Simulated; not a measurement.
# ZrRh (Pm-3m): following an unstable mode, part 2 of 2

Aim: this structure of ZrRh (Pm-3m) is to be tested for unstable modes, and one is followed downhill.

DFT PBEsol, scalar-relativistic, plane waves, PAW; PAW set soft_1.

So far, highest frequency on the path or at a solved wavevector (cm⁻¹): step 2 (the dispersion) 223. Also lowest frequency on the path (cm⁻¹): step 2 -49.8.

**6. Relaxation from the frozen mode**

Starting from the lowest point found, all atoms and the cell are let go, so that strain and other modes of the same symmetry can join in.

The input, input.yaml:

```yaml
crystal:
  lattice:
    - [-3.2539339008, 0.0, 3.2539339008]
    - [-3.2539339008, 3.2539339008, 0.0]
    - [-3.2539339008, -6.5078678017, -3.2539339008]
  atoms:
    - { symbol: Zr, position: [0.875, 0.25, 0.375] }
    - { symbol: Zr, position: [0.6274757268, 0.7450485464, 0.1175728196] }
    - { symbol: Zr, position: [0.375, 0.25, 0.875] }
    - { symbol: Zr, position: [0.1225242732, 0.7549514536, 0.6324271804] }
    - { symbol: Rh, position: [-0.0035486294, 0.0070972587, 0.0106458881] }
    - { symbol: Rh, position: [0.7535486294, 0.4929027413, 0.7393541119] }
    - { symbol: Rh, position: [0.5035486294, -0.0070972587, 0.4893541119] }
    - { symbol: Rh, position: [0.2464513706, 0.5070972587, 0.2606458881] }
kpoints:
  mp_grid: { grid: [10, 10, 10] }
hamiltonian:
  xc: pbesol
  pseudopotentials: { kind: paw, paw: { folder: soft_1 }, xc_functional: pbe }
scf:
  occupations: { method: methfessel_paxton, width: 0.2 }
output:
  forces: true
  stress: true
  eigenvalues: true
relax:
  adjacent_minimum: "off"
  f_tol: 0.002
  max_steps: 120
  cell: { stress_tol: 0.03 }
```

Started as:

```bash
> dft run input.yaml --threads 4 --pin off --max-ram 10240MiB --backend cpu --events-out ev --progress --plain --runs-dir out
```

Numbers of over 12 decimals in the logs are rounded to 6 here.

The log of the run:

```text
[...]
Crystal: 8 atoms, lattice volume = 137.812 Å³
Basis set: ecut = 420 eV, 2713 PW (Γ), exchange–correlation on 64×64×108 points (8 copies of the dense FFT grid, shifted against one another)
Bands: 70, of which v1, the nominal top of the filled ones, is band 58 counted from 1 (57 counted from 0)
Symmetry: 12 space group operations
[...]
k-points: 116 of 1000
[...]
SCF iter   1: F=—  HF=-41899.811192 eV  |F-HF|=—  |Δ(HF+E_count)|=         —  Δρ=3.14e-1  dr2=2.36e2  ethr=3.10e-3  ⟨swp⟩=4.8  Hψ=24555  notcnv=0
[...]
SCF iter   9: F=-41875.794618 eV  HF=-41875.794618 eV  |F-HF|=4.86e-8  |Δ(HF+E_count)|=   1.82e-7  S|Δr|=    0.00e0  Δρ=4.20e-6  dr2=5.34e-8  ethr=8.62e-11  ⟨swp⟩=10.3  Hψ=34234  notcnv=0
SCF 1 converged in 9 iterations: F = -41875.794618 eV  dr2 = 5.34e-8
[...]
relax step   1: F+E_penalty+E_count = -41875.79461837 eV  Δ(F+E_penalty+E_count) = +0.000e0 eV  max|allowed force component| = 5.881e-2 eV/Å  Δτ_max = 0.0000 Å  P = -0.081 GPa  Ω = 137.812 Å³  (9 SCF iters, dr2 threshold 1.00e-7 eV, accepted)
Crystal: 8 atoms, lattice volume = 137.531 Å³
[...]
iter 1 solved again at ethr=4.31e-5 eV; its pass at ethr=3.10e-3 eV (dr2=5.00e-2 eV) is discarded
[...]
SCF iter   6: F=-41875.799913 eV  HF=-41875.799913 eV  |F-HF|=2.29e-8  |Δ(HF+E_count)|=   4.54e-7  S|Δr|=    0.00e0  Δρ=5.16e-6  dr2=4.24e-8  ethr=4.13e-10  ⟨swp⟩=3.6  Hψ=30356  notcnv=0
SCF 2 converged in 6 iterations: F = -41875.799913 eV  dr2 = 4.24e-8
relax step   2: F+E_penalty+E_count = -41875.79991253 eV  Δ(F+E_penalty+E_count) = -5.294e-3 eV  max|allowed force component| = 4.556e-2 eV/Å  Δτ_max = 0.0285 Å  P = +0.364 GPa  Ω = 137.531 Å³  energy of the carried Pulay correction = +5.830e-5 eV  (6 SCF iters, dr2 threshold 4.79e-7 eV, accepted)
Crystal: 8 atoms, lattice volume = 138.119 Å³
[...]
SCF iter   6: F=-41875.801304 eV  HF=-41875.801304 eV  |F-HF|=2.93e-8  |Δ(HF+E_count)|=   1.34e-7  S|Δr|=    0.00e0  Δρ=4.89e-6  dr2=4.17e-8  ethr=4.71e-10  ⟨swp⟩=5.2  Hψ=27482  notcnv=0
SCF 3 converged in 6 iterations: F = -41875.801304 eV  dr2 = 4.17e-8
relax step   3: F+E_penalty+E_count = -41875.80130405 eV  Δ(F+E_penalty+E_count) = -1.392e-3 eV  max|allowed force component| = 2.771e-2 eV/Å  Δτ_max = 0.0090 Å  P = -0.420 GPa  Ω = 138.119 Å³  energy of the carried Pulay correction = -6.379e-5 eV  (6 SCF iters, dr2 threshold 5.46e-7 eV, accepted)
[...]
relax step   4: F+E_penalty+E_count = -41875.80305123 eV  Δ(F+E_penalty+E_count) = -1.747e-3 eV  max|allowed force component| = 2.810e-2 eV/Å  Δτ_max = 0.0117 Å  P = -0.317 GPa  Ω = 138.046 Å³  energy of the carried Pulay correction = -4.861e-5 eV  (6 SCF iters, dr2 threshold 4.88e-7 eV, accepted)
[...]
relax step   5: F+E_penalty+E_count = -41875.79682179 eV  Δ(F+E_penalty+E_count) = +6.229e-3 eV  max|allowed force component| = 8.167e-2 eV/Å  Δτ_max = 0.0949 Å  P = +0.316 GPa  Ω = 137.805 Å³  energy of the carried Pulay correction = +1.394e-6 eV  (7 SCF iters, dr2 threshold 2.83e-7 eV, rejected (line search))
[...]
relax step   6: F+E_penalty+E_count = -41875.80636068 eV  Δ(F+E_penalty+E_count) = -3.309e-3 eV  max|allowed force component| = 5.707e-3 eV/Å  Δτ_max = 0.0380 Å  P = -0.005 GPa  Ω = 137.878 Å³  energy of the carried Pulay correction = -1.367e-5 eV  (10 SCF iters, accepted)
[...]
relax step   7: F+E_penalty+E_count = -41875.80641472 eV  Δ(F+E_penalty+E_count) = -5.404e-5 eV  max|allowed force component| = 8.705e-4 eV/Å  Δτ_max = 0.0042 Å  P = -0.008 GPa  Ω = 137.901 Å³  energy of the carried Pulay correction = -1.847e-5 eV  (6 SCF iters, dr2 threshold 2.77e-9 eV, accepted)
[...]
SCF iter   5: F=-41875.806480 eV  HF=-41875.806480 eV  |F-HF|=7.28e-12  |Δ(HF+E_count)|=  3.64e-11  S|Δr|=    0.00e0  Δρ=5.74e-8  dr2=6.67e-12  ethr=1.00e-12  ⟨swp⟩=5.0  Hψ=30390  notcnv=0
SCF 8 converged in 5 iterations: F = -41875.806480 eV  dr2 = 6.67e-12
relax step   8: F+E_penalty+E_count = -41875.80648040 eV  Δ(F+E_penalty+E_count) = -6.568e-5 eV  max|allowed force component| = 8.728e-4 eV/Å  Δτ_max = 0.0000 Å  P = -0.007 GPa  Ω = 137.901 Å³  stress off target by 1.02e-2 GPa  SCF on the basis re-selected at this cell (its energy is not comparable with the rows above)  (5 SCF iters)
basis re-selected at this cell: Δ(F+E_penalty+E_count) = -6.568e-5 eV, ΔP = +0.001 GPa vs the last step (what re-selecting the basis moved, of the pressure what is left beyond the Pulay correction that the steps carried, after the strain that the cell walked since its last selection, with what the two solves' SCF thresholds leave and, on support functions, any second-order correction that the steps lacked; it is no m [...]
SCF converged after 5 iterations
[...]
Free energy (F): -41875.806480 eV
[...]
Internal energy: -41875.811076 eV  (E = F + TS)
E sigma→0 (E₀):  -41875.807629 eV
Entropy (-TS):   0.004595 eV (0.574 meV/atom)
Fermi energy:    18.643985 eV
[...]
--- Forces (eV/Å), atoms counted from 1 ---
  atom   1  Zr    -0.00000000     0.00000000     0.00000000
  atom   2  Zr     0.00033629     0.00033629     0.00033629
  atom   3  Zr     0.00000000     0.00000000    -0.00000000
  atom   4  Zr    -0.00033629    -0.00033629    -0.00033629
  atom   5  Rh     0.00006397     0.00006397     0.00006397
  atom   6  Rh    -0.00006397    -0.00006397    -0.00006397
  atom   7  Rh     0.00087276     0.00087276     0.00087276
  atom   8  Rh    -0.00087276    -0.00087276    -0.00087276
  max |Σ_I F_I| component: 6.40e-18 eV/Å
--- Stress (GPa, compression-positive) ---
       -0.006522      -0.001863      -0.001863
       -0.001863      -0.006522      -0.001863
       -0.001863      -0.001863      -0.006522
  P = ⅓ Tr σ = -0.0065 GPa (-0.065 kbar)
--- Band table (eV; the first three rows and the last of 116) ---
  k-point 0: bands = [... 54 lower, 16.4967, 16.4967, 17.6629, 17.6629, 19.6664, 19.6664, 19.7316, 19.7316, ... 8 higher]
  k-point 1: bands = [... 54 lower, 16.4769, 16.4980, 17.7073, 17.7073, 19.5588, 19.5588, 19.7493, 19.7493, ... 8 higher]
  k-point 2: bands = [... 54 lower, 16.5171, 16.6030, 17.8308, 17.8308, 19.3456, 19.3456, 19.7309, 19.7309, ... 8 higher]
  k-point 115: bands = [... 54 lower, 17.3324, 17.3360, 18.2590, 18.3820, 18.5758, 18.9762, 19.0871, 19.3107, ... 8 higher]
--- Relaxed structure (7 steps of the walk, 6 accepted, 1 SCFs on fresh bases) ---
  F+E_penalty+E_count = -41875.80648040 eV   max|allowed force component| = 8.728e-4 eV/Å   (the final SCF, on the basis selected at the relaxed cell)
  cell:  # Å, volume = 137.9006 Å³
    - [-3.234848, -6.938893903907228e-18, 3.234848]
    - [-3.234848, 3.234848, -1.2426666100861955e-11]
    - [-3.314476, -6.549323, -3.314476]
  atoms:
    - { symbol: Zr, position: [0.875000, 0.250000, 0.375] }
    - { symbol: Zr, position: [0.627973, 0.744055, 0.116082] }
    - { symbol: Zr, position: [0.375000, 0.250000, 0.875000] }
    - { symbol: Zr, position: [0.122027, 0.755945, 0.633918] }
    - { symbol: Rh, position: [-0.00702807, 0.014056, 0.021084] }
    - { symbol: Rh, position: [0.757028, 0.485944, 0.728916] }
    - { symbol: Rh, position: [0.503068, -0.00613631, 0.490796] }
    - { symbol: Rh, position: [0.246932, 0.506136, 0.259204] }
```

Wall time 3 min (4 threads of Arm Neoverse V1, shared host); peak memory 1.1 GiB; 12 min of CPU time.

The steps of the relaxation:

```tsv
step	energy less that of the first step (eV)	largest force component (eV/Å)	pressure (GPa)	volume (Å³)
1	0.0000	0.0588	-0.08	137.81
2	-0.0053	0.0456	0.36	137.53
3	-0.0067	0.0277	-0.42	138.12
4	-0.0084	0.0281	-0.32	138.05
5	-0.0022	0.0817	0.32	137.80
6	-0.0117	0.0057	0.00	137.88
7	-0.0118	0.0009	-0.01	137.90
8*	-0.0119	0.0009	-0.01	137.90
```

Relaxation steps marked * repeat the geometry before them on a plane-wave basis chosen anew for their cell, so energy and pressure can jump there. Relaxation step 5 was tried and not accepted.

The run keeps the 12 symmetry operations that it works with, so distortions that break them were not tested.

```tsv
conventional cell, symmetrised	before	after	change
a (Å)	4.602	4.575	-0.6 %
b (Å)	4.602	4.575	-0.6 %
c (Å)	22.544	22.825	+1.2 %
volume (Å³/atom)	17.23	17.24	+0.1 %
```

The atoms that moved most (Å, as changes of fractional coordinates times the final cell):

```tsv
atom	dx	dy	dz	length
Rh6	0.046	0.046	0.046	0.079
Rh5	-0.046	-0.046	-0.046	0.079
Zr2	0.007	0.007	0.007	0.011
Zr4	-0.007	-0.007	-0.007	0.011
Rh8	0.006	0.006	0.006	0.011
Rh7	-0.006	-0.006	-0.006	0.011
```

This step gave:

```yaml
pressure: -0.006522 GPa
volume_per_atom: 17.24 Å³
```

The distorted start has space group R-3m; the relaxation ends in R-3m.

**7. The new phase in its own primitive cell**

The relaxed structure is symmetrised, reduced to its primitive cell and relaxed tightly, as its phonons need.

input.yaml, the sections that differ from step 6:

```yaml
crystal:
  lattice:
    - [2.2873826526, 1.3206209902, 7.6084806991]
    - [-2.2873826526, 1.3206209902, 7.6084806991]
    - [0.0, -2.6412419804, 7.6084806991]
  atoms:
    - { symbol: Zr, position: [0.0, 0.0, 0.0] }
    - { symbol: Zr, position: [0.7529726395, 0.7529726395, 0.7529726395] }
    - { symbol: Zr, position: [0.5, 0.5, 0.5] }
    - { symbol: Zr, position: [0.2470273605, 0.2470273605, 0.2470273605] }
    - { symbol: Rh, position: [0.117971926, 0.117971926, 0.117971926] }
    - { symbol: Rh, position: [0.882028074, 0.882028074, 0.882028074] }
    - { symbol: Rh, position: [0.6280681564, 0.6280681564, 0.6280681564] }
    - { symbol: Rh, position: [0.3719318436, 0.3719318436, 0.3719318436] }
kpoints:
  mp_grid: { grid: [9, 9, 9] }
relax:
  adjacent_minimum: "off"
  f_tol: 0.001
  max_steps: 60
  cell: { stress_tol: 0.01 }
# hamiltonian, scf, output: as in step 6
```

The log of the run:

```text
[...]
atoms:
    - { symbol: Zr, position: [0, 0, 0] }
    - { symbol: Zr, position: [0.753201, 0.753201, 0.753201] }
    - { symbol: Zr, position: [0.500000, 0.500000, 0.5] }
    - { symbol: Zr, position: [0.246799, 0.246799, 0.246799] }
    - { symbol: Rh, position: [0.117623, 0.117623, 0.117623] }
    - { symbol: Rh, position: [0.882377, 0.882377, 0.882377] }
    - { symbol: Rh, position: [0.628192, 0.628192, 0.628192] }
    - { symbol: Rh, position: [0.371808, 0.371808, 0.371808] }
[key lines of the parts left out:]
SCF converged after 5 iterations
Free energy (F): -41875.804004 eV
Fermi energy:    18.633778 eV
P = ⅓ Tr σ = 0.0003 GPa (0.003 kbar)
```

Elapsed: 1.7 min, on 4 threads; peak memory 0.92 GiB.

The steps of the relaxation:

```tsv
step	energy less that of the first step (eV)	largest force component (eV/Å)	pressure (GPa)	volume (Å³)
1	0.0000	0.0249	-0.02	137.90
2	-0.0001	0.0243	-0.01	137.87
3	-0.0002	0.0105	-0.01	137.88
4	-0.0003	0.0077	0.00	137.89
5	-0.0002	0.0020	-0.04	137.93
6	-0.0003	0.0009	0.02	137.88
7	-0.0003	0.0000	0.00	137.90
8*	-0.0003	0.0000	0.00	137.90
```

Relaxation steps marked * repeat the geometry before them on a plane-wave basis chosen anew for their cell, so energy and pressure can jump there.

The run keeps the 12 symmetry operations that it works with, so distortions that break them were not tested.

```tsv
conventional cell, symmetrised	before	after	change
a (Å)	4.575	4.572	-0.1 %
b (Å)	4.575	4.572	-0.1 %
c (Å)	22.825	22.853	+0.1 %
volume (Å³/atom)	17.24	17.24	-0.0 %
```

This step gave:

```
pressure : 3.04e-4 GPa
```

The largest force component left is 0.019 meV/Å and the pressure is 0.000 GPa, within the tolerances set. The cell now holds 17.24 Å³/atom.

**8. Modes of the new phase, k-mesh 9×9×9**

A relaxed structure may still be a saddle point, so its zone-centre modes are computed. No field response is asked, since the mesh shows no gap.

input.yaml, the sections that differ from step 7:

```yaml
crystal:
  lattice:
    - [2.2859552959, 1.3197969054, 7.6177998391]
    - [-2.2859552959, 1.3197969054, 7.6177998391]
    - [0.0, -2.6395938109, 7.6177998391]
  atoms:
    - { symbol: Zr, position: [0.0, 0.0, 0.0] }
    - { symbol: Zr, position: [0.7532014505, 0.7532014505, 0.7532014505] }
    - { symbol: Zr, position: [0.5, 0.5, 0.5] }
    - { symbol: Zr, position: [0.2467985495, 0.2467985495, 0.2467985495] }
    - { symbol: Rh, position: [0.1176229984, 0.1176229984, 0.1176229984] }
    - { symbol: Rh, position: [0.8823770016, 0.8823770016, 0.8823770016] }
    - { symbol: Rh, position: [0.6281921372, 0.6281921372, 0.6281921372] }
    - { symbol: Rh, position: [0.3718078628, 0.3718078628, 0.3718078628] }
output:
  eigenvalues: true
phonons:
  method: dfpt
# kpoints, hamiltonian, scf: as in step 7
# relax: removed
```

The log of the run:

```text
[...]
Crystal: 8 atoms, lattice volume = 137.897 Å³
Basis set: ecut = 420 eV, 2743 PW (Γ), exchange–correlation on 108×108×108 points (8 copies of the dense FFT grid, shifted against one another)
Bands: 70, of which v1, the nominal top of the filled ones, is band 58 counted from 1 (57 counted from 0)
Symmetry: 12 space group operations
k-points: 205 of 729 (irreducible under 2 space group operations, time reversal used)
[...]
SCF iter   1: F=—  HF=-41900.015524 eV  |F-HF|=—  |Δ(HF+E_count)|=         —  Δρ=3.14e-1  dr2=2.40e2  ethr=3.10e-3  ⟨swp⟩=4.8  Hψ=43432  notcnv=0
[...]
SCF iter  12: F=-41875.804004 eV  HF=-41875.804004 eV  |F-HF|=0.00e0  |Δ(HF+E_count)|=  7.28e-12  S|Δr|=    0.00e0  Δρ=2.54e-8  dr2=1.95e-12  ethr=1.00e-12  ⟨swp⟩=11.8  Hψ=62875  notcnv=0
SCF 1 converged in 12 iterations: F = -41875.804004 eV  dr2 = 1.95e-12
[...]
DFPT response loops at Γ: preconditioner auto → Kerker (q_TF=auto, 2.651 Å⁻¹) (partly filled bands, converged f_vac=0.000); β = 1.00, the filter's whole step (`scf.mixing.beta` (0.50) is not read by the response loops under this deck's `scf.mixing.preconditioner`; to damp them name `kerker` or `kerker_dos`, under which they read `scf.mixing.beta`, and type it under 1.00, their step now; both keys bind the ground state too); Broyden in place of MSR1
SCF converged after 12 iterations
[...]
Free energy (F): -41875.804004 eV
[...]
Internal energy: -41875.804696 eV  (E = F + TS)
E sigma→0 (E₀):  -41875.804177 eV
Entropy (-TS):   0.000693 eV (0.087 meV/atom)
Fermi energy:    18.633778 eV
[...]
--- Band table (eV; the first three rows and the last of 205) ---
  k-point 0: bands = [... 54 lower, 16.5044, 16.5044, 17.6533, 17.6533, 19.6536, 19.6536, 19.7257, 19.7257, ... 8 higher]
  k-point 1: bands = [... 54 lower, 16.6519, 16.6594, 17.7191, 17.9052, 19.4476, 19.4652, 19.6032, 19.6824, ... 8 higher]
  k-point 2: bands = [... 54 lower, 16.8560, 16.9668, 18.0262, 18.2312, 18.8802, 19.0971, 19.2561, 19.4477, ... 8 higher]
  k-point 204: bands = [... 54 lower, 16.8249, 17.1630, 18.2318, 18.2957, 18.5929, 18.7502, 19.3456, 19.4536, ... 8 higher]
--- Phonons (Γ-DFPT): 10 representative perturbations + reference, on 205 of 729 k-points (Σ response iterations 36) ---
  k mesh reduced under 2 symmetry operations, with k and −k counted as one. Each operation leaves every solved perturbation unchanged. A smaller set is not used because it would not reduce the number of displacements times k-points to solve
  ASR residual: 2.149e-4 → 0.000e0 eV/Å²; symmetrization residual: 4.341e-5 eV/Å²
  ASR residual per site (eV/Å²): 7.07e-5 7.08e-5 2.15e-4 7.08e-5 2.65e-5 2.65e-5 2.25e-5 2.25e-5
  Γ frequencies (cm⁻¹): 0.00 0.00 0.00 49.07 49.07 74.90 74.90 81.05 87.04 111.32 111.32 116.95 151.26 154.82 155.09 155.09 172.47 172.97 172.97 175.74 175.74 198.88 198.88 206.34
  non-analytic LO–TO correction: not included (Born effective charges unavailable; polar crystals: no LO–TO splitting at Γ)
```

The job ended after 24 min (4 threads; peak memory 5.5 GiB; 1.6 h of CPU time).

Numbers from this step:

```yaml
sum_rule_residual_before_enforcement: 2.15e-4 eV/Å²
point_group: -3m
highest_optical_mode_at_the_zone_centre_no_lo_to_term: 206.3 cm⁻¹
lowest_optical_zone_centre_mode: 49.07 cm⁻¹
```

Patterns of degenerate modes are one choice out of their space. Modes at Γ, with each element's share of the kinetic energy:

```tsv
mode	frequency (cm⁻¹)	symmetry	Zr %	Rh %
1	0.0	acoustic	47	53
2	0.0	acoustic	47	53
3	0.0	acoustic	47	53
4	49.1	Eg	20	80
5	49.1	Eg	20	80
6	74.9	Eu	22	78
7	74.9	Eu	22	78
8	81.0	A2u	13	87
9	87.0	A1g	9	91
10	111.3	Eg	1	99
11	111.3	Eg	1	99
12	117.0	A1g	3	97
13	151.3	A1g	88	12
14	154.8	A2u	54	46
15	155.1	Eu	71	29
16	155.1	Eu	71	29
17	172.5	A2u	92	8
18	173.0	Eu	64	36
19	173.0	Eu	64	36
20	175.7	Eg	79	21
21	175.7	Eg	79	21
22	198.9	Eu	96	4
23	198.9	Eu	96	4
24	206.3	A2u	93	7
```

Displacements in mode 4 (49.1 cm⁻¹), the largest set to 1:
```
Zr1  0.00  0.00  0.00
Zr2 -0.16  0.56  0.00
Zr3  0.00  0.00  0.00
Zr4  0.16 -0.56  0.00
Rh5 -0.29  1.00  0.00
Rh6  0.29 -1.00  0.00
Rh7  0.08 -0.28  0.00
Rh8 -0.08  0.28  0.00
```

Displacements in mode 7 (74.9 cm⁻¹), the largest set to 1:
```
Zr1  0.22  0.79  0.00
Zr2 -0.04 -0.13  0.00
Zr3 -0.19 -0.70  0.00
Zr4 -0.04 -0.13  0.00
Rh5 -0.26 -0.92  0.00
Rh6 -0.26 -0.92  0.00
Rh7  0.28  1.00  0.00
Rh8  0.28  1.00  0.00
```

Before it was imposed, the acoustic sum rule was missed by 2.1e-4 eV/Å². Small misses are needed for a sound result but don't prove that mesh and cutoff are converged. The lowest optical mode is real, 49.1 cm⁻¹.

**9. The phases reached**

The phases reached along the modes that were followed are set side by side.

Energies are those of the first relaxation, on the mesh of the frozen mode; space group, volume and gap are those of the last relaxation. Phases, by row:

```tsv
mode frozen in	space group	energy from parent (meV/atom)	volume (Å³/atom)	gap on mesh (eV)	lowest zone-centre optical mode (cm⁻¹)	largest shift (Å)
parent	Pm-3m	0	17.23	0	–	–
q = (0.25, 0.25, 0.25), 50i cm⁻¹	R-3m	-1.94	17.24	0	49.1	0.16
```

**10. What came out**

- unstable mode of the parent: q = (0.25, 0.25, 0.25), 50i cm⁻¹
- depth at the lowest point sampled: 0.513 meV/atom
- largest atomic shift at that point: 0.08 Å
- space group reached (within 0.01 Å): R-3m
- energy gained over the parent (first relaxation, on the mesh of the frozen mode): 1.94 meV/atom
- volume per atom, phase reached: 17.2 Å³
- lowest optical zone-centre mode, phase reached: 49.1 cm⁻¹
- highest optical mode at the zone centre (no LO-TO term), phase reached: 206 cm⁻¹

In words: Along this mode the structure falls into R-3m, 1.94 meV/atom below the parent. At the parent's cell the well is 0.513 meV/atom deep on the steps tried, with its lowest point at a shift of 0.08 Å. Relaxing atoms and cell changes the gain by +1.42 meV/atom against the lowest step (energies at zero smearing). Most of the total comes from this relaxation. The new phase has no imaginary mode at the zone centre of its cell; other wavevectors were not checked. How so shallow a well moves with the k mesh was not tested. Each path keeps the symmetry of its pattern, so a lower phase may lie along a pattern not tried. With no gap, or one that is small against the smearing, the frequencies hang on the k mesh and the smearing, most of all near Kohn anomalies. The phonon runs are without spin polarisation, although the cell has an odd electron count. The PAW files were made for PBE and serve the other functionals too.

[Logs are printed without paths, hosts, clocks, repeated set-up lines and the standing remarks that a program may print on its own settings, such as how far it seeks lower states.]

[Hosts, paths, dates, database ids (printed as entryN), source tags and the programs' standing remarks are cut or masked in the printed files.]
